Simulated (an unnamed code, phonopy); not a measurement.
# BeSe (F-43m): phonons against volume, part 4 of 4

Wanted: mode Grüneisen parameters of BeSe and a free-energy fit over volumes.

What experiment has found for this phase:
- bulk modulus 92 GPa near room temperature (given in “High-Throughput Prediction of Finite-Temperature Properties using the Quasi-Harmonic Approximation”, 2016, arXiv:1603.06924)

unnamed code; DFT LDA, scalar-relativistic, plane waves, PAW.

So far. Step 13 (Phonons, V/V0 0.97): No mode is imaginary beyond numerical noise at the solved wavevectors. The highest zone-centre mode (no LO–TO term) moved by +4.2 % for a volume change of -3.0 %. Step 14 (Single point at a scaled cell, V/V0 1.05): The run ends at a pressure of -3.72 GPa.

The database entry behind the starting cell differs from later determinations by our own check (about 1.3 % short), so it need not match the best structure at ambient conditions.

### 15. Phonons, V/V0 1.05

Phonons at this volume give one point of F(V, T); meshes stay fixed along the series.

input.yaml reads:

```yaml
crystal:
  lattice:
    - [0.0, 2.5823910065, 2.5823910065]
    - [2.5823910065, 0.0, 2.5823910065]
    - [2.5823910065, 2.5823910065, 0.0]
  atoms:
    - { symbol: Be, position: [0.0, 0.0, 0.0] }
    - { symbol: Se, position: [0.25, 0.25, 0.25] }
kpoints:
  mp_grid: { grid: [12, 12, 12] }
hamiltonian:
  xc: lda
scf:
  occupations: { method: fixed }
output:
  eigenvalues: true
phonons:
  method: dfpt
  dielectric: true
  rigid_motions: translations
  qmesh: [4, 4, 4]
  temperatures: { t_max: 1000, t_step: 50 }
  qpath:
    path:
      - [[0.0, 0.0, 0.0], [-0.5, -0.5, 0.0], [-0.375, -0.375, 0.25]]
      - [[-0.375, 0.0, 0.375], [0.0, 0.0, 0.0], [0.0, 0.0, 0.5], [-0.5, -0.25, 0.25], [-0.5, -0.5, 0.0]]
    npoints: 10
```

Run with:

```bash
dft run input.yaml --threads 4 --pin off --max-ram 8192MiB --backend cpu --events-out ev --progress --plain --runs-dir out
```

Numbers of over 12 decimals in the logs are rounded to 6 here.

The log of the run:

```text
[...]
Crystal: 2 atoms, lattice volume = 34.443 Å³
Basis set: ecut = 420 eV, 645 PW (Γ), exchange–correlation on 50×50×50 points (8 copies of the dense FFT grid, shifted against one another)
Bands: 13, of which v1, the nominal top of the filled ones, is band 9 counted from 1 (8 counted from 0)
Symmetry: 24 space group operations
[...]
optical modes at Γ + LO–TO along q̂ = [0.0000, 1.0000, 0.0000]:
      ω (cm⁻¹)  modes    IR ((D/Å)²/amu)
        487.47      2            13.7711
        554.98      1             6.8855
  optical modes at Γ + LO–TO along q̂ = [0.0000, 0.0000, 1.0000]:
      ω (cm⁻¹)  modes    IR ((D/Å)²/amu)
        487.47      2            13.7711
        554.98      1             6.8855
--- Phonons (arbitrary-q DFPT): 8 irreducible q on the 4×4×4 mesh ---
[...]
interpolated dispersion: 63 rows × 6 modes
[...]
[key lines of the parts left out:]
SCF converged after 7 iterations
Free energy (F): -5473.116668 eV
Fermi energy:    6.574090 eV
```

Run time: 2.6 min. Hardware: 4 threads of Arm Neoverse V2, shared host; peak memory 2 GiB.

LO-TO term included. The phonon branches at the labelled points (cm⁻¹):

```
    point  branch 1  branch 2  branch 3  branch 4  branch 5  branch 6
        Γ         0         0         0       488       488       555
  halfway       106       106       153       457       457       571
        X       140       140       212       438       438       593
  halfway       139       153       208       440       441       578
        U       134       175       196       446       447       546
jump to K       134       175       196       446       447       546
  halfway        91       123       158       473       477       535
        Γ         0         0         0       488       488       555
  halfway        77        77       151       476       476       551
        L       100       100       211       473       473       549
  halfway       126       150       201       453       474       524
        W       161       172       188       439       475       514
  halfway       151       152       204       439       448       563
        X       140       140       212       438       438       593
```

The phonon branches as a text plot (rows in cm⁻¹):

```
    580 |      *********                                      ***
    556 |******         ***      ******************          *
    531 |                  ******                  *****    *
    506 |                                               ****
    482 |****                  *****************************
    457 |    ****        *******                    ****    **
    432 |        *********                              *********
    407 |
    383 |
    358 |
    333 |
    309 |
    284 |
    259 |
    235 |
    210 |         ********                     ********      ****
    185 |       **        ******              *        ******
    161 |      *       ***  *** *           **        ********
    136 |    **  ************  * *         *        *****     ***
    111 |   *  **            *******      *     ******
     86 |    **                 *****       ****
     62 |  **                     ***    ***
     37 | **                        **  **
     12 |**                          ****
         Γ           X  U|K            Γ         L        W     X
```

No mode is imaginary beyond numerical noise at the solved wavevectors. The highest zone-centre mode (no LO–TO term) moved by -6.6 % for a volume change of +5.0 %.

### 16. How the modes move with volume

This step: DFT LDA, scalar-relativistic, plane waves, PAW (phonopy 4.10.0).

Numbers from this step:

| Quantity | Value |
| --- | --- |
| share of modes with a negative Grüneisen parameter | 0.085 |

Mean Grüneisen, by row:

```
T (K)  heat-capacity-weighted mean  root mean square
   50                        0.301             0.482
  100                        0.453             0.656
  200                        0.729             0.944
  300                        0.842             1.041
  500                         0.91             1.094
  800                        0.934             1.112
```

The mean mode Grueneisen parameter by wavenumber:

```
wavenumber (cm⁻¹)  mean mode Grueneisen parameter
               10                               -
               31                           0.321
               52                           0.413
               73                           0.291
               93                           0.135
              114                           0.149
              135                           0.154
              156                           0.424
              176                           0.649
              197                            1.01
              218                            1.01
              238                               -
              259                               -
              280                               -
              301                               -
              321                               -
              342                               -
              363                               -
              384                               -
              404                               -
              425                               -
              446                               -
              466                               -
              487                            1.69
              508                            1.54
              529                            1.39
              549                            1.13
              570                             1.1
              591                            1.04
              612                            1.01
```

Volume series, by row:

```
 V/V0  V (Å³/atom)  pressure (GPa)  E - E0 (meV/atom)  gap (eV)  zero-point energy (meV/atom)  lowest on the path (cm⁻¹)  highest at Gamma without the LO-TO term (cm⁻¹)
 0.97        15.91           2.713              4.065     2.334                         64.94                          0                                           544.1
0.985        16.16           1.307              0.991     2.369                         63.74                          0                                           532.9
    1         16.4           0.001                  0     2.402                         62.58                          0                                             522
1.015        16.65          -1.213              0.941     2.434                         61.45                          0                                           511.3
 1.03        16.89          -2.342              3.682     2.465                         60.33                          0                                           500.9
 1.05        17.22          -3.724              9.914     2.504                         58.89                          0                                           487.5
```

Optical frequency at Gamma without the LO-TO term, mode 4 against V/V0:

```
  V/V0  optical frequency at Gamma without the LO-TO term, mode 4 (cm⁻¹)
0.9700                                                               544
0.9850                                                               533
1.0000                                                               522
1.0150                                                               511
1.0300                                                               501
1.0500                                                               487
```

Grüneisen at points, by row:

```
point  branch  frequency (cm⁻¹)  mode Grüneisen parameter
    Γ       4               522                      1.38
    Γ       6             582.4                      0.99
    X       1               139                     -0.22
    X       3             223.5                      1.12
    X       4             479.2                      1.77
    X       6               622                      0.99
    U       1             134.1                     -0.11
    U       2             178.1                      0.32
    U       3             207.1                      1.09
    U       4             486.7                      1.73
    U       5               487                       1.7
    U       6             576.2                       1.1
    K       1             134.1                     -0.11
    K       2             178.1                      0.32
    K       3             207.1                      1.09
    K       4             486.7                      1.73
    K       5               487                       1.7
    K       6             576.2                       1.1
    L       1              99.2                     -0.31
    L       3               222                      1.02
    L       4             510.2                      1.53
    L       6             579.7                      1.12
    W       1             163.6                      0.26
    W       2             174.7                      0.27
    W       3             198.3                      1.12
    W       4             480.2                      1.77
    W       5             515.6                      1.63
    W       6             543.7                      1.13
```

### 17. Quasi-harmonic fit by phonopy

Numbers from this step:

```yaml
volume_expansion_coefficient_at_300_k: 20.91 1e-6/K
isothermal_bulk_modulus_at_300_k: 80.65 GPa
c_p_at_300_k: 19.71 J/mol-atom/K
grueneisen_parameter_at_300_k: 0.86
```

The energy (each curve on its own zero) by volume; values in meV/atom:

```
volume (Å³/atom)  static  F at 0 K  F at 300 K  F at 900 K
          15.909    4.06      7.01        7.93        12.9
          16.155    0.99      2.75        3.33        6.38
          16.401       0      0.59        0.82        1.93
          16.647    0.94       0.4        0.25       -0.59
          16.893    3.68      2.03         1.5       -1.32
          17.221    9.91      6.81        5.76        0.28
```

Phonopy-qha, vinet fit of F(V) at each temperature; no electronic free energy. Qha vinet, by row:

```
T (K)  fitted volume (Å³/atom)  alpha_V (1e-6/K)  B_T (GPa)  C_P (J/mol-atom/K)  Grueneisen
  100                    16.55              5.26      82.05               9.022      0.4758
  150                    16.56              9.84      81.82               12.72      0.6318
  200                    16.57             14.42      81.49               15.75      0.7459
  250                    16.58             18.13      81.09               18.05      0.8163
  300                     16.6             20.91      80.65               19.71      0.8598
  350                    16.62             22.99      80.19               20.92       0.888
  400                    16.64             24.56      79.71               21.81      0.9074
  450                    16.66             25.78      79.22               22.48      0.9214
  500                    16.68             26.77      78.72                  23       0.932
  550                     16.7             27.57      78.22               23.41      0.9403
  600                    16.73             28.26      77.72               23.73      0.9471
  650                    16.75             28.86      77.21               24.01      0.9529
  700                    16.77             29.38      76.69               24.24      0.9579
  750                     16.8             29.86      76.17               24.43      0.9623
  800                    16.82              30.3      75.65                24.6      0.9662
  850                    16.85             30.71      75.13               24.75      0.9699
```

Volume expansion coefficient, phonopy-qha, Vinet against temperature:

```
temperature (K)  volume expansion coefficient, phonopy-qha, Vinet (1e-6/K)
             75                                                       3.29
            125                                                       7.46
            150                                                       9.84
            200                                                       14.4
            225                                                       16.4
            275                                                       19.6
            300                                                       20.9
            350                                                       23.0
            375                                                       23.8
            425                                                       25.2
            450                                                       25.8
            500                                                       26.8
            525                                                       27.2
            575                                                       27.9
            600                                                       28.3
            650                                                       28.9
            675                                                       29.1
            725                                                       29.6
            750                                                       29.9
            800                                                       30.3
            825                                                       30.5
            875                                                       30.9
```

The fit gives a volume expansion of 20.9 × 10⁻⁶/K at 300 K.

### 18. What came out

| Quantity | Value |
| --- | --- |
| volume expansion coefficient at 300 K | 20.91 1e-6/K |
| isothermal bulk modulus at 300 K | 80.65 GPa |
| C_P at 300 K | 19.71 J/mol-atom/K |
| Grüneisen parameter at 300 K | 0.86 |
| mean mode Grüneisen parameter at 300 K | 0.842 |

**Reading.** Near room temperature BeSe expands by 20.9 × 10⁻⁶/K in volume by LDA, with C_P = 19.7 J/(mol K) per mole of atoms and B_T = 80.7 GPa. C_P at room temperature is 79 % of the classical 3R an atom, so the stiffest modes are still partly frozen out. A measured bulk modulus near room temperature is 92 GPa (arXiv:1603.06924); the calculated 80.7 GPa differs by -12 %. The table does not say whether its value is isothermal or adiabatic. The heat-capacity-weighted Grüneisen parameter goes from 0.301 at 50 K to 0.934 at 800 K; 8 % of the modes stiffen on expansion. Weighting γ by the density of states and each mode's heat capacity at 300 K, modes below 210 cm⁻¹ give about 29 % of the sum of γC that drives the expansion, those up to 420 cm⁻¹ 4 % and the rest 67 %. Among the labelled points γ is largest for branch 4 at X (479 cm⁻¹, 1.8) and most negative for branch 1 at L (99.2 cm⁻¹, -0.31). The interpolation has no quadrupole term, so branches near the zone centre are less sure, since this crystal has sites that are not centres of inversion. The PAW files were made for PBE and are used here under another functional, for which the program regenerates the frozen cores.

[Logs are printed without paths, hosts, clocks, repeated set-up lines and the standing remarks that a program may print on its own settings, such as how far it seeks lower states.]

[Hosts, paths, dates, database ids (printed as entryN), source tags and the programs' standing remarks are cut or masked in the printed files.]

[A step with changed settings may run another functional than the one named; its input shows which.]

[Of the runs on displaced cells, only some may be shown.]
